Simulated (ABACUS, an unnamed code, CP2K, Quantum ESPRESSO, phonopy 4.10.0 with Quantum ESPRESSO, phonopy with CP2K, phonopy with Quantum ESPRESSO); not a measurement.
# CdS (Hawleyite): modes at Γ in several programs

Is this structure of CdS (Hawleyite) stable at the zone centre, and do the programs agree?

Main program and level: Quantum ESPRESSO 7.5; DFT PBE, scalar-relativistic, plane waves, JTH PAW pseudopotentials (first level).

### Step 1. Set-up

Symmetry: F-43m, No. 216, cubic system. The conventional cell has a = 5.833 Å, b = 5.833 Å, c = 5.833 Å, α = 90.00°, β = 90.00°, γ = 90.00°. Nearest to Cd lie 4 S at 2.53 Å. Nearest to S lie 4 Cd at 2.53 Å. Farther neighbours and most contacts between anions are not listed.

### Step 2. A first look

A cheap run with smearing and empty bands tells whether the crystal has a gap, which sets the smearing width and the k meshes later on.

This step: DFT PBE, scalar-relativistic, plane waves, PAW; PAW set soft_1 (unnamed code).

File input.yaml:

```yaml
crystal:
  lattice:
    - [-2.9165, 0.0, 2.9165]
    - [0.0, 2.9165, 2.9165]
    - [-2.9165, 2.9165, 0.0]
  atoms:
    - { symbol: Cd, position: [0.0, 0.0, 0.0] }
    - { symbol: S, position: [0.25, 0.25, 0.25] }
kpoints:
  mp_grid: { grid: [6, 6, 6] }
hamiltonian:
  xc: pbe
  pseudopotentials: { kind: paw, paw: { folder: soft_1 } }
scf:
  occupations: { method: gaussian, width: 0.1 }
output:
  forces: true
  stress: true
  eigenvalues: true
```

The run is started by

```
$ dft run input.yaml --threads 2 --pin off --max-ram 5120MiB --backend cpu --events-out ev --progress --plain --runs-dir out
```

Numbers of over 12 decimals in the logs are rounded to 6 here.

The program printed:

```text
Engine: dft, x86_64-unknown-linux-gnu
Pseudopotentials: kind: paw
Pseudopotential: Cd, paw, valence charge 20, recommended cutoff 420 eV (normal), soft_1/Cd.paw
Pseudopotential: S, paw, valence charge 6, recommended cutoff 420 eV (normal), soft_1/S.paw
Functional definition: PBE
  parameter kappa = 0.804
  parameter beta = 0.066725
  exchange = pbe_x(kappa = kappa, mu = beta*pi^2/3)
  correlation = pbe_c(beta = beta)
Crystal: 2 atoms, lattice volume = 49.615 Å³
Basis set: ecut = 420 eV, 941 PW (Γ), exchange–correlation on 60×60×60 points (8 copies of the dense FFT grid, shifted against one another)
Bands: 17, of which v1, the nominal top of the filled ones, is band 13 counted from 1 (12 counted from 0)
Symmetry: 24 space group operations
Space group: F-43m (ITA 216), of the structure as read, at distance tolerance 3.7e-5 Å
k-points: 16 of 216 (time reversal used)
[...]
E_aug_tail   = 0.000342  (compensation charges beyond the density's cutoff)
  E_ewald      = -2704.981299
  E_smearing   = -0.000000  (= −TS)
  E_closure    = 0.000000  (closes the sum)
  Σ components = -9157.876940   (vs F -9157.876940, Δ=0.00e0)
--- Forces (eV/Å), atoms counted from 1 ---
  atom   1  Cd    -0.00000000    -0.00000000    -0.00000000
  atom   2  S      0.00000000     0.00000000     0.00000000
  max |Σ_I F_I| component: 5.67e-17 eV/Å
--- Stress (GPa, compression-positive) ---
        2.874116      -0.000000       0.000000
       -0.000000       2.874116       0.000000
        0.000000       0.000000       2.874116
  P = ⅓ Tr σ = 2.8741 GPa (28.741 kbar)
--- Band table (eV; the first three rows and the last of 16) ---
  k-point 0: bands = [... 9 lower, -0.3313, 6.9120, 6.9120, 6.9120, 8.0554, 13.4384, 13.4384, 13.4384]
  k-point 1: bands = [... 9 lower, -0.3320, 5.4051, 6.7073, 6.7073, 9.2175, 13.0980, 13.7536, 13.7536]
  k-point 2: bands = [... 9 lower, -0.3146, 3.5109, 6.3344, 6.3344, 9.8872, 13.6225, 13.9811, 13.9811]
  k-point 15: bands = [... 9 lower, 0.2557, 3.0007, 4.7399, 4.8024, 11.6359, 12.0120, 15.0831, 15.2799]
[key lines of the parts left out:]
SCF converged after 7 iterations
Free energy (F): -9157.876940 eV
Fermi energy:    7.488432 eV
```

The job ended after 0.78 s (2 threads of Intel Xeon Platinum 8259CL at 2.50GHz (Skylake/Cascade Lake), shared host; peak memory 0.35 GiB; 1.4 s of CPU time).

Numbers from this step:

```
pressure          : 2.874 GPa
gap on the k-mesh : 1.143 eV
volume per atom   : 24.81 Å³
```

A gap of 1.1 eV opens on this mesh, so the crystal is taken as an insulator; the start stands at 2.9 GPa.

### Step 3. The level's own cell, Quantum ESPRESSO PBE

A level has its own equilibrium cell, which is sought here; levels that aren't relaxed below take the first one's cell. Plane waves with JTH PAW potentials: the basis doesn't move with the atoms and converges with the cutoff.

This step: DFT PBE, scalar-relativistic, plane waves, JTH PAW pseudopotentials (Quantum ESPRESSO 7.5).

File relax.py:

```python
import os
import numpy as np
from ase.io import read, write
from ase.calculators.espresso import Espresso, EspressoProfile
from ase.constraints import FixSymmetry
from ase.optimize import BFGS
from ase.filters import FrechetCellFilter

def calculator(label):
    return Espresso(profile=EspressoProfile(command='mpirun -n 2 pw.x -nk 2', pseudo_dir=os.path.abspath('pseudo')), directory=label,
                    pseudopotentials={'Cd': 'Cd.upf', 'S': 'S.upf'}, kpts=(8, 8, 8),
                    input_data=dict(ecutwfc=54.0, ecutrho=270.0, occupations='smearing', smearing='gaussian', degauss=0.002, conv_thr=1e-10,
                                    mixing_beta=0.7, electron_maxstep=200, tprnfor=True, tstress=True))

atoms = read('POSCAR')
atoms.set_constraint(FixSymmetry(atoms, symprec=1e-3))
atoms.calc = calculator('relax')
opt = BFGS(FrechetCellFilter(atoms), trajectory='relax.traj')
if not opt.run(fmax=0.002, steps=80):
    raise RuntimeError('relaxation not converged')
print('cell', atoms.cell.cellpar().round(4), 'volume per atom', round(atoms.get_volume() / len(atoms), 4))
```

File POSCAR:

```
Cd S 
 1.0000000000000000
    -2.9165000000000001    0.0000000000000000    2.9165000000000001
     0.0000000000000000    2.9165000000000001    2.9165000000000001
    -2.9165000000000001    2.9165000000000001    0.0000000000000000
 Cd  S  
   1   1
Direct
 -0.0000000000000000  0.0000000000000000 -0.0000000000000000
  0.2500000000000000  0.2500000000000000  0.2500000000000000
```

The run is started by

```
$ python relax.py
```

The program printed:

```text
[clock times left out]
Step          Energy          fmax
BFGS:    0    -6099.017663        0.426301
BFGS:    1    -6099.025110        0.337601
BFGS:    2    -6099.039177        0.018849
BFGS:    3    -6099.039333        0.001121
cell [ 4.1882  4.1882  4.1882 60.     60.     60.    ] volume per atom 25.9744
```

Hardware: 2 MPI ranks.

The steps of the relaxation:

```csv
step,energy less that of the first step (eV),volume (Å³)
1,0.0000,49.62
2,-0.0074,50.07
3,-0.0215,51.84
4,-0.0217,51.95
```

```csv
"conventional cell, symmetrised",before,after,change
a (Å),5.833,5.923,+1.5 %
b (Å),5.833,5.923,+1.5 %
c (Å),5.833,5.923,+1.5 %
volume (Å³/atom),24.81,25.97,+4.7 %
```

The relaxed structure:

```xyz
2
Lattice="-2.9615 0.0000 2.9615 0.0000 2.9615 2.9615 -2.9615 2.9615 0.0000" Properties=species:S:1:pos:R:3 pbc="T T T"
Cd    0.0000    0.0000    0.0000
S    -1.4808    1.4808    1.4808
```

Worked out from the results:

```
volume per atom : 25.97 Å³
```

The cutoff is raised for this step, since the stress converges more slowly than the forces and a low one would shrink the cell.

### Step 4. Forces on displaced atoms, Quantum ESPRESSO PBE (own cell)

At the zone centre all cells move alike, so single atoms of the unit cell are moved, by 0.03 Å along the few directions that symmetry leaves unlike.

File forces.py:

```python
import os
import numpy as np
from ase.io import read, write
from ase.calculators.espresso import Espresso, EspressoProfile
from glob import glob

def calculator(label):
    return Espresso(profile=EspressoProfile(command='mpirun -n 2 pw.x -nk 2', pseudo_dir=os.path.abspath('pseudo')), directory=label,
                    pseudopotentials={'Cd': 'Cd.upf', 'S': 'S.upf'}, kpts=(8, 8, 8),
                    input_data=dict(ecutwfc=40.0, ecutrho=200.0, occupations='smearing', smearing='gaussian', degauss=0.002, conv_thr=1e-10,
                                    mixing_beta=0.7, electron_maxstep=200, tprnfor=True, tstress=False))

forces = []
for name in sorted(glob('POSCAR-*')):
    atoms = read(name, format='vasp')
    atoms.calc = calculator(name.replace('POSCAR', 'disp'))
    forces.append(atoms.get_forces())
    print(name, 'energy', round(atoms.get_potential_energy(), 6), 'eV  largest force', round(float(abs(forces[-1]).max()), 5), 'eV/A', flush=True)
np.save('forces.npy', np.array(forces))
```

File POSCAR:

```
Cd S 
 1.0000000000000000
    -2.9615245999999997    0.0000000000000000    2.9615245999999997
     0.0000000000000000    2.9615245999999975    2.9615245999999988
    -2.9615245999999997    2.9615245999999984    0.0000000000000000
 Cd  S  
   1   1
Direct
 -0.0000000000000000  0.0000000000000000  0.0000000000000000
  0.2500000000000000  0.2500000000000000  0.2500000000000001
```

File displace.py:

```python
import phonopy
from phonopy.interface.calculator import read_crystal_structure, write_supercells_with_displacements

cell, info = read_crystal_structure('POSCAR', interface_mode='vasp')
ph = phonopy.Phonopy(cell, supercell_matrix=[1, 1, 1], primitive_matrix='P')
ph.generate_displacements(distance=0.03)
write_supercells_with_displacements('vasp', ph.supercell, ph.supercells_with_displacements)
ph.save('phonopy_disp.yaml')
print(len(ph.supercells_with_displacements), 'displaced supercells of', len(ph.supercell), 'atoms')
```

The run is started by

```
$ python displace.py
$ python forces.py
```

The program printed:

```text
POSCAR-001 energy -6099.021984 eV  largest force 0.09119 eV/A
POSCAR-002 energy -6099.021983 eV  largest force 0.09121 eV/A
```

The largest force component is 0.091 eV/Å. The forces are taken at 40 Ry, well under the cutoff of the relaxation, so they carry a larger basis error.

### Step 5. Force constants by phonopy, Quantum ESPRESSO PBE (own cell)

Forces over shifts give the constants, symmetry fills in the rest, and the drift of the forces is removed so that the acoustic modes vanish at Γ.

File phonons.py:

```python
import numpy as np
import phonopy

ph = phonopy.load('phonopy_disp.yaml', produce_fc=False, is_nac=False)
f = np.load('forces.npy')
ph.forces = f - f.mean(axis=1, keepdims=True)
ph.produce_force_constants()
ph.symmetrize_force_constants()
ph.run_qpoints([[0, 0, 0]])
print('THz', np.round(ph.qpoints.frequencies[0], 3))
ph.set_irreps([0, 0, 0], degeneracy_tolerance=0.05)
ph.show_irreps()
```

The run is started by

```
$ python phonons.py
```

The program printed:

```text
THz [-0.   -0.   -0.    6.49  6.49  6.49]

-------------------------------
  Irreducible representations
-------------------------------
q-point: [0. 0. 0.]
Point group: -43m
Point group at q-point: -43m

Original rotation matrices:

     1         2         3         4         5         6
 --------  --------  --------  --------  --------  --------
  1  0  0  -1 -1 -1   0  1  0   0  0  1   0  0  1   1  0  0
  0  1  0   0  0  1   1  0  0  -1 -1 -1  -1 -1 -1   0  1  0
  0  0  1   1  0  0  -1 -1 -1   0  1  0   1  0  0  -1 -1 -1

     7         8         9        10        11        12
 --------  --------  --------  --------  --------  --------
 -1 -1 -1   0  1  0   0  0  1   1  0  0  -1 -1 -1   0  1  0
  0  0  1   1  0  0   0  1  0   0  0  1   1  0  0  -1 -1 -1
  0  1  0   0  0  1  -1 -1 -1   0  1  0   0  0  1   1  0  0

    13        14        15        16        17        18
 --------  --------  --------  --------  --------  --------
  1  0  0  -1 -1 -1   0  1  0   0  0  1  -1 -1 -1   0  1  0
 -1 -1 -1   0  1  0   0  0  1   1  0  0   0  1  0   0  0  1
  0  1  0   0  0  1   1  0  0  -1 -1 -1   1  0  0  -1 -1 -1

    19        20        21        22        23        24
 --------  --------  --------  --------  --------  --------
  0  0  1   1  0  0   0  1  0   0  0  1   1  0  0  -1 -1 -1
  1  0  0  -1 -1 -1  -1 -1 -1   0  1  0   0  0  1   1  0  0
  0  1  0   0  0  1   0  0  1   1  0  0  -1 -1 -1   0  1  0

Transformation matrix:

-0.500  0.000 -0.500
 0.000  0.500  0.500
 0.500  0.500 -0.000

Rotation matrices after transformation matrix:

     E        S4        C2        S4        C2        sgd
 --------  --------  --------  --------  --------  --------
  1  0  0   0  1  0  -1  0  0   0 -1  0   1  0  0   0  1  0
  0  1  0  -1  0  0   0 -1  0   1  0  0   0 -1  0   1  0  0
  0  0  1   0  0 -1   0  0  1   0  0 -1   0  0 -1   0  0  1

    C2        sgd       C3        sgd       C3        S4
 --------  --------  --------  --------  --------  --------
 -1  0  0   0 -1  0   0  0  1   0  0 -1   0  0  1   0  0 -1
  0  1  0  -1  0  0   1  0  0   0  1  0  -1  0  0   0 -1  0
  0  0 -1   0  0  1   0  1  0  -1  0  0   0 -1  0   1  0  0

    C3        sgd       C3        S4        C3        S4
 --------  --------  --------  --------  --------  --------
  0  0 -1   0  0  1   0  0 -1   0  0  1   0  1  0  -1  0  0
  1  0  0   0  1  0  -1  0  0   0 -1  0   0  0  1   0  0 -1
  0 -1  0   1  0  0   0  1  0  -1  0  0   1  0  0   0  1  0

    C3        sgd       C3        sgd       C3        S4
 --------  --------  --------  --------  --------  --------
  0 -1  0   1  0  0   0 -1  0   1  0  0   0  1  0  -1  0  0
  0  0  1   0  0 -1   0  0 -1   0  0  1   0  0 -1   0  0  1
 -1  0  0   0 -1  0   1  0  0   0  1  0  -1  0  0   0 -1  0

Character table:

  1 (  -0.000): T2
    ( 3,   0.0) ( 1, 180.0) ( 1, 180.0) ( 1, 180.0) ( 1, 180.0) ( 1,   0.0)
    ( 1, 180.0) ( 1,   0.0) ( 0,   0.0) ( 1,   0.0) ( 0,   0.0) ( 1, 180.0)
    ( 0,   0.0) ( 1,   0.0) ( 0,   0.0) ( 1, 180.0) ( 0,   0.0) ( 1, 180.0)
    ( 0,   0.0) ( 1,   0.0) ( 0,   0.0) ( 1,   0.0) ( 0,   0.0) ( 1, 180.0)

  4 (   6.490): T2
    ( 3,   0.0) ( 1, 180.0) ( 1, 180.0) ( 1, 180.0) ( 1, 180.0) ( 1,   0.0)
    ( 1, 180.0) ( 1,   0.0) ( 0,   0.0) ( 1,   0.0) ( 0,   0.0) ( 1, 180.0)
    ( 0,   0.0) ( 1,   0.0) ( 0,   0.0) ( 1, 180.0) ( 0,   0.0) ( 1, 180.0)
    ( 0,   0.0) ( 1,   0.0) ( 0,   0.0) ( 1,   0.0) ( 0,   0.0) ( 1, 180.0)
```

Worked out from the results:

* highest optical zone-centre mode (no LO-TO term): 216.5 cm⁻¹
* lowest optical zone-centre mode: 216.5 cm⁻¹

No LO-TO term; unit eigenvectors of the mass-weighted matrix. The modes at Γ (shares of kinetic energy by element, %):

```csv
mode,frequency (cm⁻¹),symmetry,Cd %,S %
1,0.0,T2,78,22
2,0.0,T2,78,22
3,0.0,T2,78,22
4,216.5,T2,22,78
5,216.5,T2,22,78
6,216.5,T2,22,78
```

Displacements in mode 6 (216.5 cm⁻¹), the largest set to 1:
```
Cd1  0.00  0.00 -0.29
S2   0.00  0.00  1.00
```

The lowest optical mode at Γ lies at 216 cm⁻¹.

### Step 6. The level's own cell, ABACUS PBE

A level has its own equilibrium cell, which is sought here; levels that aren't relaxed below take the first one's cell. Plane waves with PseudoDojo NC potentials: the basis doesn't move with the atoms and converges with the cutoff.

This step: DFT PBE, scalar-relativistic, plane waves, PseudoDojo norm-conserving pseudopotentials (ABACUS 3.10.1).

File relax.py:

```python
import os
import numpy as np
from ase.io import read, write
import re
import subprocess
from ase.calculators.calculator import Calculator, all_changes
from ase.data import atomic_masses, atomic_numbers
from ase.units import Bohr, GPa
from ase.constraints import FixSymmetry
from ase.optimize import BFGS
from ase.filters import FrechetCellFilter

INPUT = """INPUT_PARAMETERS
calculation scf
basis_type pw
dft_functional pbe
ecutwfc 107.0
pseudo_dir ../pseudo
smearing_method gauss
smearing_sigma 0.002
scf_thr 1e-10
scf_nmax 200
mixing_type broyden
mixing_beta 0.5
symmetry 1
cal_force 1
cal_stress 1
"""
KPT = "K_POINTS\n0\nGamma\n8 8 8 0 0 0\n"


class Abacus(Calculator):
    implemented_properties = ['energy', 'free_energy', 'forces', 'stress']

    def calculate(self, atoms=None, properties=None, system_changes=all_changes):
        super().calculate(atoms, properties, system_changes)
        a, d = self.atoms, self.directory
        elements = list(dict.fromkeys(a.symbols))
        stru = 'ATOMIC_SPECIES\n' + ''.join(f'{e} {atomic_masses[atomic_numbers[e]]:.4f} {e}.upf\n' for e in elements)
        stru += f'\nLATTICE_CONSTANT\n{1 / Bohr:.10f}\n\nLATTICE_VECTORS\n' + ''.join('%.10f %.10f %.10f\n' % tuple(v) for v in a.cell)
        stru += '\nATOMIC_POSITIONS\nDirect\n'
        for e in elements:
            x = a.get_scaled_positions(wrap=False)[a.symbols == e]
            stru += f'\n{e}\n0.0\n{len(x)}\n' + ''.join('%.10f %.10f %.10f 1 1 1\n' % tuple(v) for v in x)
        os.makedirs(d, exist_ok=True)
        for name, text in (('INPUT', INPUT), ('KPT', KPT), ('STRU', stru)):
            open(f'{d}/{name}', 'w').write(text)
        subprocess.run('abacus > abacus.out', shell=True, cwd=d, check=True)
        log = open(f'{d}/OUT.ABACUS/running_scf.log').read()
        if 'convergence has not been achieved' in log:
            raise RuntimeError('SCF not converged')
        rows = lambda head, n, k: np.array([l.split()[-3:] for l in log.split(head)[-1].split('\n') if len(l.split()) == k and re.search(r'\d\.\d', l)][:n], float)
        self.results['energy'] = self.results['free_energy'] = float(re.findall(r'!FINAL_ETOT_IS\s+(\S+)', log)[-1])
        self.results['forces'] = rows('TOTAL-FORCE (eV/Angstrom)', len(a), 4)
        if 'TOTAL-STRESS' in log:
            self.results['stress'] = -rows('TOTAL-STRESS (KBAR)', 3, 3).flat[[0, 4, 8, 5, 2, 1]] * 0.1 * GPa


def calculator(label):
    return Abacus(directory=label)

atoms = read('POSCAR')
atoms.set_constraint(FixSymmetry(atoms, symprec=1e-3))
atoms.calc = calculator('relax')
opt = BFGS(FrechetCellFilter(atoms), trajectory='relax.traj')
if not opt.run(fmax=0.002, steps=80):
    raise RuntimeError('relaxation not converged')
print('cell', atoms.cell.cellpar().round(4), 'volume per atom', round(atoms.get_volume() / len(atoms), 4))
```

POSCAR is that of step 4.

The run is started by

```
$ OMP_NUM_THREADS=2 python relax.py
```

The program printed:

```text
Info: Local MPI proc number: 1,OpenMP thread number: 2,Total thread number: 2,Local thread limit: 96
Info: Local MPI proc number: 1,OpenMP thread number: 2,Total thread number: 2,Local thread limit: 96
```

The run was cut off at its time limit.

The time allotted to this level ran out, so this level gives no phonons.

### Step 7. Displaced cells, CP2K PBE DZVP-MOLOPT-SR-GTH

Gaussian orbitals (DZVP-MOLOPT-SR-GTH) carry the states and a plane-wave grid the density; both limit the forces.

This step: DFT PBE, Gaussian and plane waves, DZVP-MOLOPT-SR-GTH basis, GTH pseudopotentials (CP2K 2026.2).

File forces.py:

```python
import os
import numpy as np
from ase.io import read, write
from ase.units import Rydberg
from ase.calculators.cp2k import CP2K
from glob import glob

INP = '''&FORCE_EVAL
 &DFT
  &XC
   &XC_FUNCTIONAL PBE
   &END
  &END
  &MGRID
   REL_CUTOFF 60
  &END
  &QS
   EPS_DEFAULT 1E-12
  &END
  &KPOINTS
   SCHEME MONKHORST-PACK 8 8 8
   GAMMA_CENTERED T
  &END
  &SCF
   EPS_SCF 2E-8
   SCF_GUESS ATOMIC
   ADDED_MOS 8
   &DIAGONALIZATION
   &END
   &MIXING
    METHOD BROYDEN_MIXING
    ALPHA 0.2
    NBUFFER 10
   &END
   &SMEAR
    METHOD FERMI_DIRAC
    ELECTRONIC_TEMPERATURE 300
   &END
  &END
 &END
&END'''

def calculator(label):
    return CP2K(command='mpirun -n 2 cp2k.psmp -s', label=label, xc=None, basis_set='DZVP-MOLOPT-SR-GTH', basis_set_file='BASIS_MOLOPT',
                potential_file='GTH_POTENTIALS', pseudo_potential='GTH-PBE', cutoff=800 * Rydberg, max_scf=200,
                stress_tensor=False, print_level='MEDIUM', inp=INP)

forces = []
for name in sorted(glob('POSCAR-*')):
    atoms = read(name, format='vasp')
    atoms.calc = calculator(name.replace('POSCAR', 'disp'))
    forces.append(atoms.get_forces())
    print(name, 'energy', round(atoms.get_potential_energy(), 6), 'eV  largest force', round(float(abs(forces[-1]).max()), 5), 'eV/A', flush=True)
    atoms.calc.close()
np.save('forces.npy', np.array(forces))
```

POSCAR is that of step 6.

displace.py is that of step 4.

The run is started by

```
$ python displace.py
$ python forces.py
```

The program printed:

```text
POSCAR-001 energy -1532.664436 eV  largest force 0.09962 eV/A
POSCAR-002 energy -1532.664435 eV  largest force 0.09962 eV/A
```

Numbers from this step:

| Property | Result |
| --- | --- |
| net force left over, by displaced cell | 1.00e-5, 0 eV/Å |

The largest force component is 0.100 eV/Å.

(Continued in part 2 of 2.)

[Host names and launcher messages were left out of these logs when they were recorded.]

[Logs are printed without paths, hosts, clocks, repeated set-up lines and the standing remarks that a program may print on its own settings, such as how far it seeks lower states.]

[Hosts, paths, dates, database ids (printed as entryN), source tags and the programs' standing remarks are cut or masked in the printed files.]
